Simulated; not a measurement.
# Bi2Se3 (Paraguanajuatite): the dielectric response by several routes

How strongly does Bi2Se3 (Paraguanajuatite) screen? Routes: perturbation theory, a sum over states and the RPA step of G0W0.

Main program and level: unnamed code; linear response on PBE, plane waves, PAW.

## Step 1: The starting structure

The structure is trigonal, space group R-3m (No. 166). The conventional cell has a = 4.143 Å, b = 4.143 Å, c = 28.636 Å, α = 90.00°, β = 90.00°, γ = 120.00°. Nearest to Bi lie 6 Se at 2.85 to 3.07 Å. Nearest to Se lie 6 Bi at 3.07 Å. Se has 3 Bi at 2.85 Å nearest. Farther neighbours and most contacts between anions are not listed.

The cell and positions come from the Crystallography Open Database and are kept as given unless a step says otherwise. Spin-orbit coupling is left out unless a step names it. The default PAW set here is soft_2. Its files were made with PBE.

## Step 2: Response to a homogeneous field

ε∞ sets how strongly the crystal screens. Perturbation theory gives it with local fields and without a sum over empty bands.

This step: dielectric response by perturbation theory, PBE, plane waves, PAW.

File input.yaml:

```yaml
crystal:
  lattice:
    - [2.0715, 1.1959810826, 9.5453333333]
    - [-2.0715, 1.1959810826, 9.5453333333]
    - [0.0, -2.3919621653, 9.5453333333]
  atoms:
    - { symbol: Bi, position: [0.4008, 0.4008, 0.4008] }
    - { symbol: Bi, position: [0.5992, 0.5992, 0.5992] }
    - { symbol: Se, position: [0.0, 0.0, 0.0] }
    - { symbol: Se, position: [0.2117, 0.2117, 0.2117] }
    - { symbol: Se, position: [0.7883, 0.7883, 0.7883] }
kpoints:
  mp_grid: { grid: [6, 6, 6] }
hamiltonian:
  xc: pbe
scf:
  occupations: { method: fixed }
dielectric: {}
```

On the command line:

```bash
$ dft run input.yaml --threads 3 --pin off --max-ram 92160MiB --backend cuda --events-out ev --progress --plain --runs-dir out --devices 1 --max-vram 13GiB  # rebuilt from the run's record
```

Numbers of over 12 decimals in the logs are rounded to 6 here.

Output:

```text
GPUs: using 1 of 1 available (devices: 1).
Engine: dft, x86_64-unknown-linux-gnu
Pseudopotentials: kind: paw
Pseudopotential: Bi, paw, valence charge 15, recommended cutoff 420 eV (normal), Bi.paw
Pseudopotential: Se, paw, valence charge 16, recommended cutoff 420 eV (normal), Se.paw
Functional definition: PBE
  parameter kappa = 0.804
  parameter beta = 0.066725
  exchange = pbe_x(kappa = kappa, mu = beta*pi^2/3)
  correlation = pbe_c(beta = beta)
device memory: the entry about to start is reckoned to put 4.9 GiB on a device that reports 58.8 GiB free (of which the cap on the GPU budget leaves the run 13.0 GiB)
GPU FFT provider: cuFFT
GPU libraries: cuBLAS 13.8.2, cuFFT 12.4.0, cuSOLVER 12.3.4
Crystal: 5 atoms, lattice volume = 141.890 Å³
Basis set: ecut = 420 eV, 2743 PW (Γ), exchange–correlation on 144×144×144 points (8 copies of the dense FFT grid, shifted against one another)
Bands: 47, of which v1, the nominal top of the filled ones, is band 39 counted from 1 (38 counted from 0)
Symmetry: 12 space group operations
k-points: 68 of 216 (irreducible under 2 space group operations, time reversal used)
Non-local potential: Bi, projectors of the file, l = 0: 2, l = 1: 2, l = 2: 2, l = 3: 2
Non-local potential: Se, projectors of the file, l = 0: 2, l = 1: 2, l = 2: 3, l = 3: 1
PAW form: soft (Blöchl's): semilocal exchange-correlation on the pseudo side does not see the compensation charge
PAW one-centre angular grid: Bi, 590 points (default); XC on 64 Gauss nodes
PAW one-centre angular grid: Se, 590 points (default); XC on 64 Gauss nodes
Initial density: superposition of atomic densities (neutral atoms: chi_scale 0, normalization atom), corrected by the library's trained network
Initial wavefunctions: pseudopotential atomic-orbital guess
GPU buffer pool allocated for 373248 grid points (all kernels)
GPU transforms: local potential and band sums: pruned to the plane-wave sphere, on 72×72×72
Functional: x = pbe(κ = 0.804, μ = 0.219515), c = pbe(β = 0.066725)
SCF iter   1: F=—  HF=-41202.215832 eV  |F-HF|=—  |Δ(HF+E_count)|=         —  Δρ=1.33e-3  dr2=4.18e-3  ethr=1.77e-3  ⟨swp⟩=5.0  Hψ=10271  notcnv=0  defer=385
preconditioner: auto → Resta (q_TF=auto, 2.469 Å⁻¹)  ε∞=4.1  [insulator: Δε(μ)=0.207 eV  Ē_g=9.373 eV  n_scr=36 (ndim 8)  ℏωp=16.5 eV  f_vac=0.032  ε∞_Penn≈4.1]
SCF iter   2: F=—  HF=-41202.214140 eV  |F-HF|=—  |Δ(HF+E_count)|=   1.69e-3  Δρ=6.41e-4  dr2=6.17e-4  ethr=5.36e-6  ⟨swp⟩=2.8  Hψ=6353  notcnv=0  defer=406
SCF iter   3: F=—  HF=-41202.214277 eV  |F-HF|=—  |Δ(HF+E_count)|=   1.37e-4  Δρ=3.20e-4  dr2=1.67e-4  ethr=7.91e-7  ⟨swp⟩=2.5  Hψ=4811  notcnv=0  defer=404
SCF iter   4: F=—  HF=-41202.214400 eV  |F-HF|=—  |Δ(HF+E_count)|=   1.23e-4  Δρ=1.06e-4  dr2=3.05e-5  ethr=2.14e-7  ⟨swp⟩=2.1  Hψ=4695  notcnv=0  defer=322
SCF iter   5: F=—  HF=-41202.214379 eV  |F-HF|=—  |Δ(HF+E_count)|=   2.08e-5  Δρ=4.19e-5  dr2=3.15e-6  ethr=3.92e-8  ⟨swp⟩=2.8  Hψ=5593  notcnv=0  defer=149
SCF iter   6: F=—  HF=-41202.214671 eV  |F-HF|=—  |Δ(HF+E_count)|=   2.92e-4  Δρ=1.35e-5  dr2=4.33e-7  ethr=4.03e-9  ⟨swp⟩=2.0  Hψ=5738  notcnv=0  defer=127
SCF iter   7: F=—  HF=-41202.214671 eV  |F-HF|=—  |Δ(HF+E_count)|=   3.16e-7  Δρ=5.92e-6  dr2=5.11e-8  ethr=5.55e-10  ⟨swp⟩=2.0  Hψ=5738  notcnv=0  defer=127
SCF iter   8: F=—  HF=-41202.214671 eV  |F-HF|=—  |Δ(HF+E_count)|=   6.31e-8  Δρ=1.62e-6  dr2=5.11e-9  ethr=6.56e-11  ⟨swp⟩=2.0  Hψ=5738  notcnv=0  defer=127
SCF iter   9: F=—  HF=-41202.214671 eV  |F-HF|=—  |Δ(HF+E_count)|=   4.21e-9  Δρ=6.68e-7  dr2=4.78e-10  ethr=6.55e-12  ⟨swp⟩=2.0  Hψ=5058  notcnv=0  defer=127
SCF iter  10: F=-41202.214671 eV  HF=-41202.214671 eV  |F-HF|=4.37e-11  |Δ(HF+E_count)|=  7.71e-10  Δρ=1.65e-7  dr2=3.20e-11  ethr=1.00e-12  ⟨swp⟩=10.2  Hψ=13354  notcnv=0
SCF 1 converged in 10 iterations: F = -41202.214671 eV  dr2 = 3.20e-11
  greatest PAW one-centre occupation: 1.000 electrons in one spin orbital (limit 2), on the Se atom at site 4 (counted from 0), in its partial waves of l = 2
the response reads at least the filled bands of the reference SCF and the lowest empty band at each k-point, and that SCF's band table does not vouch for those bands. The notice of the band table in this run's record says why
device memory: the entry about to start is reckoned to put 1.3 GiB on a device that reports 51.1 GiB free (of which the cap on the GPU budget leaves the run 12.9 GiB)
NSCF: frozen V_eff on 1 k-points
device memory: the entry about to start is reckoned to put 1.3 GiB on a device that reports 51.1 GiB free (of which the cap on the GPU budget leaves the run 12.9 GiB)
NSCF: frozen V_eff on 1 k-points
device memory: the entry about to start is reckoned to put 1.3 GiB on a device that reports 51.1 GiB free (of which the cap on the GPU budget leaves the run 12.9 GiB)
NSCF: frozen V_eff on 1 k-points
device memory: the entry about to start is reckoned to put 1.3 GiB on a device that reports 51.0 GiB free (of which the cap on the GPU budget leaves the run 12.9 GiB)
NSCF: frozen V_eff on 1 k-points
device memory: the entry about to start is reckoned to put 1.3 GiB on a device that reports 51.0 GiB free (of which the cap on the GPU budget leaves the run 12.9 GiB)
NSCF: frozen V_eff on 1 k-points
device memory: the entry about to start is reckoned to put 0.1 GiB (of the 0.3 GiB reckoned in all, the device holds 0.1 GiB already) on a device that reports 51.1 GiB free (of which the cap on the GPU budget leaves the run 12.9 GiB)
device memory: the entry about to start is reckoned to put 4.9 GiB (of the 5.1 GiB reckoned in all, the device holds 0.1 GiB already) on a device that reports 51.0 GiB free (of which the cap on the GPU budget leaves the run 12.8 GiB)
DFPT response loops at Γ: preconditioner auto → Resta (q_TF=auto, 2.469 Å⁻¹)  ε∞=16.5 (no band partly filled); β = 1.00, the filter's whole step (`scf.mixing.beta` (0.50) is not read by the response loops at its default; to damp them type it under 1.00, their step now; it binds the ground state too); Broyden in place of MSR1
── the response to a field inside a basis, on 10×10×10 k-points: an SCF that follows is theirs, and a resumed run solves both again ──
device memory: the entry about to start is reckoned to put 1.4 GiB on a device that reports 44.9 GiB free (of which the cap on the GPU budget leaves the run 12.9 GiB)
GPU FFT provider: cuFFT
GPU libraries: cuBLAS 13.8.2, cuFFT 12.4.0, cuSOLVER 12.3.4
Bands: 40, of which v1, the nominal top of the filled ones, is band 39 counted from 1 (38 counted from 0)
k-points: 110
Initial density: handed on by an earlier stage of this run
Initial wavefunctions: pseudopotential atomic-orbital guess (no wavefunctions were taken with the density)
GPU buffer pool allocated for 373248 grid points (all kernels)
GPU transforms: band sums: pruned to the plane-wave sphere, on 72×72×72
Eigensolver: Dense (110 Hₖ)
SCF iter   1: F=—  HF=-41202.114622 eV  |F-HF|=—  |Δ(HF+E_count)|=         —  Δρ=3.44e-4  dr2=3.47e-4  ethr=1.00e-1
preconditioner: auto → Resta (q_TF=auto, 2.469 Å⁻¹)  ε∞=6.1  [insulator: Δε(μ)=0.224 eV  Ē_g=7.302 eV  n_scr=36 (ndim 8)  ℏωp=16.5 eV  f_vac=0.033  ε∞_Penn≈6.1]
SCF iter   2: F=—  HF=-41202.114584 eV  |F-HF|=—  |Δ(HF+E_count)|=   3.81e-5  Δρ=1.73e-4  dr2=4.29e-5  ethr=4.45e-7
SCF iter   3: F=—  HF=-41202.114580 eV  |F-HF|=—  |Δ(HF+E_count)|=   4.51e-6  Δρ=7.60e-5  dr2=1.19e-5  ethr=5.50e-8
SCF iter   4: F=—  HF=-41202.114579 eV  |F-HF|=—  |Δ(HF+E_count)|=   8.69e-7  Δρ=1.71e-5  dr2=5.49e-7  ethr=1.53e-8
SCF iter   5: F=-41202.114579 eV  HF=-41202.114579 eV  |F-HF|=5.20e-9  |Δ(HF+E_count)|=   9.13e-8  Δρ=6.35e-6  dr2=7.67e-8  ethr=7.03e-10
SCF 1 converged in 5 iterations: F = -41202.114579 eV  dr2 = 7.67e-8
  greatest PAW one-centre occupation: 1.000 electrons in one spin orbital (limit 2), on the Se atom at site 3 (counted from 0), in its partial waves of l = 2
device memory: the entry about to start is reckoned to put 0.1 GiB (of the 0.6 GiB reckoned in all, the device holds 0.4 GiB already) on a device that reports 49.7 GiB free (of which the cap on the GPU budget leaves the run 12.6 GiB)
device memory: the entry about to start is reckoned to put 8.7 GiB on a device that reports 49.0 GiB free (of which the cap on the GPU budget leaves the run 12.1 GiB)
DFPT response loops at Γ: preconditioner auto → Resta (q_TF=auto, 2.469 Å⁻¹)  ε∞=16.7 (no band partly filled); β = 1.00, the filter's whole step (`scf.mixing.beta` (0.50) is not read by the response loops at its default; to damp them type it under 1.00, their step now; it binds the ground state too); Broyden in place of MSR1
SCF converged after 10 iterations
Free energy (F): -41202.214671 eV
Harris-Foulkes:  -41202.214671 eV  (|F-HF|=4.37e-11)
Internal energy: -41202.214671 eV  (E = F + TS)
E sigma→0 (E₀):  -41202.214671 eV
Fermi energy:    9.077349 eV
--- Per-component energies (eV) ---
  E_band       = -1339.068939
  E_kinetic    = 957.906611
  E_local      = -10358.461152  (includes V_loc(G=0)·N_el)
  E_nonlocal   = -663.311567
  E_hartree    = 4612.161933
  E_xc         = -617.050564
  E_vxc        = -584.942754  (∫ρ·V_xc dr)
  E_paw        = -27059.080709  (= ΣΔE_a)
  E_vpaw       = 85.418724  (= ΣTr[D̂ρ^β])
  E_aug_tail   = -0.002644  (compensation charges beyond the density's cutoff)
  E_ewald      = -8074.376580
  E_smearing   = -0.000000  (= −TS)
  E_closure    = 0.000000  (closes the sum)
  Σ components = -41202.214671   (vs F -41202.214671, Δ=0.00e0)
--- Band table (eV; the first three rows and the last of 68) ---
  k-point 0: bands = [... 35 lower, 7.2059, 7.8639, 7.8639, 9.0773, 9.2978, 10.4746, 10.4746, 11.2059, ... 4 higher]
  k-point 1: bands = [... 35 lower, 7.7644, 7.7820, 7.9868, 8.3989, 10.4344, 10.8545, 11.1553, 11.2793, ... 4 higher]
  k-point 2: bands = [... 35 lower, 6.6721, 7.6133, 7.8444, 8.5138, 10.1081, 11.1525, 11.4324, 12.1230, ... 4 higher]
  k-point 67: bands = [... 35 lower, 7.5400, 7.6951, 7.6951, 8.6247, 9.7108, 10.7820, 10.7820, 11.1387, ... 4 higher]
--- Dielectric response (ions clamped): 3 representative field directions + reference, inside a basis on a mesh of 1000 k-points (Σ response iterations 21) ---
  ε∞ (high-frequency dielectric tensor):
       23.321581     0.000000     0.000000
        0.000000    23.321581     0.000000
        0.000000     0.000000    16.706346
  Born effective charges Z* (e; rows j = field, columns β = displacement):
    site 0:
         6.53593   -0.00000   -0.00000
         0.00000    6.53593    0.00000
         0.00000    0.00000    2.76039
    site 1:
         6.53593   -0.00000   -0.00000
         0.00000    6.53593    0.00000
         0.00000    0.00000    2.76039
    site 2:
        -4.88417   -0.00000   -0.00000
        -0.00000   -4.88417   -0.00000
        -0.00000   -0.00000   -3.79549
    site 3:
        -4.09385    0.00000    0.00000
        -0.00000   -4.09385   -0.00000
        -0.00000   -0.00000   -0.86264
    site 4:
        -4.09385    0.00000    0.00000
        -0.00000   -4.09385   -0.00000
        -0.00000   -0.00000   -0.86264
  Z* charge neutrality: 1.175e-2 e pre-enforcement
  solved inside a basis spanned on kpoints, on 10×10×10 k-points transformed towards the longest dipole: ε∞ is read to err by 1.2e-1, Z* by 4.7e-2 e (field_mesh: kpoints solves on kpoints); Z* is corrected for what the basis lacks
```

Run time: 1.7 min. Hardware: 1 × NVIDIA H100 80GB HBM3 (shared by 6 runs) with 3 threads of AMD EPYC 7R13 (Zen 3), shared host; peak memory 4.2 GiB; 3.3 min of CPU time.

In the SCF lines HF is the Harris–Foulkes energy and dr2 the Hartree energy of the density residual, in eV; the loop may stop once dr2 is under the threshold and the program's other checks hold. Hψ counts applications of the Hamiltonian.

This step gave:

```yaml
stated_error_of_eps_infinity: 0.12
```

One over ε∞ averages 0.05, well under the quarter of exact exchange in PBE0, which by this rule of thumb may open the gap too far.

High-frequency dielectric tensor:

```
23.32  0.00  0.00
 0.00 23.32  0.00
 0.00  0.00 16.71
```

Born effective charge (e), principal values of the symmetric part by kind of site:

```tsv
atom	atoms with these values	low	middle	high	mean
Bi1	2	2.76	6.54	6.54	5.28
Se3	1	-4.88	-4.88	-3.80	-4.52
Se4	2	-4.09	-4.09	-0.86	-3.02
```

In full for Se3:

```
-4.88  0.00  0.00
 0.00 -4.88  0.00
 0.00  0.00 -3.80
```

## Step 3: Independent-particle spectrum

The independent-particle spectrum shows where the oscillator strength lies, before excitons and local fields.

This step: independent-particle optics on PBE, plane waves, PAW.

input.yaml: that of step 2 with these lines changed.

```diff
@@ -17,2 +17,4 @@
   occupations: { method: fixed }
-dielectric: {}
+  n_extra_bands: 97
+output:
+  optics: { e_range: [0, 25], de: 0.1, sigma: 0.2 }
```

Output:

```text
basis.fft_grid_basis auto: the FFT boxes are laid along the combinations [[1, 0, -1], [0, 1, -1], [0, 0, 1]] of the cell's own vectors, 4.143, 4.143 and 9.840 Å long. The dense box has 30×30×72 points. Along the cell's own vectors, as sized, it would have 72×72×72, 5.76 times as many. Of the 12 symmetry operations that the crystal satisfies within crystal.symmetry.tolerance (time reversal apart; of a slab, those that [...]
[...]
GPUs: using 1 of 1 available (devices: 1).
[...]
GPU FFT provider: cuFFT
GPU libraries: cuBLAS 13.8.2, cuFFT 12.4.0, cuSOLVER 12.3.4
Crystal: 5 atoms, lattice volume = 141.890 Å³
Basis set: ecut = 420 eV, 2743 PW (Γ), FFT grids on a1−a3, a2−a3, a3
Bands: 136, of which v1, the nominal top of the filled ones, is band 39 counted from 1 (38 counted from 0)
Symmetry: 12 space group operations
[...]
k-points: 32 of 216
[...]
GPU buffer pool allocated for 64800 grid points (all kernels)
[...]
SCF iter   1: F=—  HF=-41202.214630 eV  |F-HF|=—  |Δ(HF+E_count)|=         —  Δρ=1.25e-3  dr2=3.57e-3  ethr=1.77e-3  ⟨swp⟩=4.0  Hψ=14697  notcnv=0  defer=2884
[...]
SCF iter  11: F=-41202.214693 eV  HF=-41202.214693 eV  |F-HF|=0.00e0  |Δ(HF+E_count)|=  4.37e-11  Δρ=4.07e-8  dr2=5.09e-12  ethr=1.00e-12  ⟨swp⟩=14.5  Hψ=39488  notcnv=0
SCF 1 converged in 11 iterations: F = -41202.214693 eV  dr2 = 5.09e-12
[...]
Optics k sum: 0 of 32 k-points
Optics k sum: 2 of 32 k-points
[...]
Optics k sum: 32 of 32 k-points
[...]
SCF converged after 11 iterations
Free energy (F): -41202.214693 eV
[...]
Internal energy: -41202.214693 eV  (E = F + TS)
E sigma→0 (E₀):  -41202.214693 eV
Fermi energy:    9.077353 eV
[...]
--- Band table (eV; the first three rows and the last of 32) ---
  k-point 0: bands = [... 35 lower, 7.2059, 7.8639, 7.8639, 9.0774, 9.2979, 10.4746, 10.4746, 11.2059, ... 93 higher]
  k-point 1: bands = [... 35 lower, 7.7644, 7.7820, 7.9868, 8.3989, 10.4344, 10.8545, 11.1553, 11.2793, ... 93 higher]
  k-point 2: bands = [... 35 lower, 6.6721, 7.6133, 7.8444, 8.5138, 10.1081, 11.1525, 11.4324, 12.1230, ... 93 higher]
  k-point 31: bands = [... 35 lower, 7.5400, 7.6951, 7.6951, 8.6247, 9.7108, 10.7820, 10.7820, 11.1387, ... 93 higher]
```

The job ended after 5.3 min (1 × NVIDIA H100 80GB HBM3 (shared by 6 runs) with 3 threads; peak memory 2.3 GiB; 14 min of CPU time).

Numbers from this step:

```yaml
eps_infinity_without_local_fields_xx_yy_zz: 24.37, 24.37, 22.73
electrons_in_the_f_sum_xx_yy_zz: 53.36, 53.36, 53.35
bands_in_the_explicit_sum_the_static_value_is_completed_to_all_bands: 136
```

The sum gives ε∞ = 24.37 and 22.73 without local fields.

(Part 1 of 2 ends here.)

[Paths, hosts, dates, memory and timing lines, banners, echoed tables and standing remarks are left out of the program output.]

[Logs are printed without paths, hosts, clocks, repeated set-up lines and the standing remarks that a program may print on its own settings, such as how far it seeks lower states.]

[Runs of the session that timed out or met a known fault of the program may be left out.]

[Cells called generated may have been cut or substituted from an entry of the Crystallography Open Database or the Materials Project.]

[Hosts, paths, dates, database ids (printed as entryN), source tags and the programs' standing remarks are cut or masked in the printed files.]
